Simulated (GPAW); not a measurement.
Entries from a set of simulations; values are calculated unless marked as measured.

## How BN absorbs and reflects light

The structure is hexagonal, space group P6_3mc (No. 186). Conventional cell: a = 2.536 Å, b = 2.536 Å, c = 4.199 Å, α = 90.00°, β = 90.00°, γ = 120.00°. Nearest to N lie 4 B at 1.56 to 1.57 Å. Nearest to B lie 4 N at 1.56 to 1.57 Å. Farther neighbours and most contacts between anions are not listed.

```xyz
4
Lattice="2.5360 0.0000 0.0000 -1.2680 2.1962 0.0000 0.0000 0.0000 4.1990" Properties=species:S:1:pos:R:3 pbc="T T T"
N     0.0000    1.4642    3.6741
N     1.2680    0.7321    1.5746
B     0.0000    1.4642    2.0995
B     1.2680    0.7321    0.0000
```

```
method                                                                                           : DFT, PBE, plane-wave PAW (GPAW data sets), scalar-relativistic, RPA, optical limit (and 2 further levels or steps)
program                                                                                          : GPAW 26.7.0
settings of one run                                                                              : response mesh 15×15×7, line width 0.15 eV, local field cutoff 50 eV, cutoff 500 eV, RPA kernel
cost                                                                                             : 3 runs, 37 s in all on 1 thread of Intel Xeon Platinum 8559C (Emerald Rapids), shared host (the runs of this entry)
notes                                                                                            : The database entry behind the starting cell has ideal inner coordinates that were not refined. Excitons and phonon-assisted transitions are missing; PBE gaps are as a rule too small, which pulls the onset down and ε∞ up. Distinct maxima of Im ε, read by a parabola through the highest points, lie at 11.61 eV (12) and 13.75 eV (7.9) for E ∥ x.
electronic dielectric constant ε∞, mean over x, y and z (by symmetry where fewer were run) (RPA) : 4.51
main peak of Im epsilon, first axis                                                              : 11.6 eV
```

At this level (PBE, RPA) BN has a mean ε∞ = 4.51 and n = 2.11 at 1550 nm (E ∥ x), and Im ε peaks at 11.6 eV (E ∥ x). On the mesh the gap is 5.16 eV and the least direct gap 8.31 eV, so on this mesh the band edges lie at different points.

[Machine, clock and banner lines and Python warnings are left out of the logs.]

[Logs are printed without paths, hosts, clocks, repeated set-up lines and the standing remarks that a program may print on its own settings, such as how far it seeks lower states.]

[Hosts, paths, dates, database ids (printed as entryN), source tags and the programs' standing remarks are cut or masked in the printed files.]
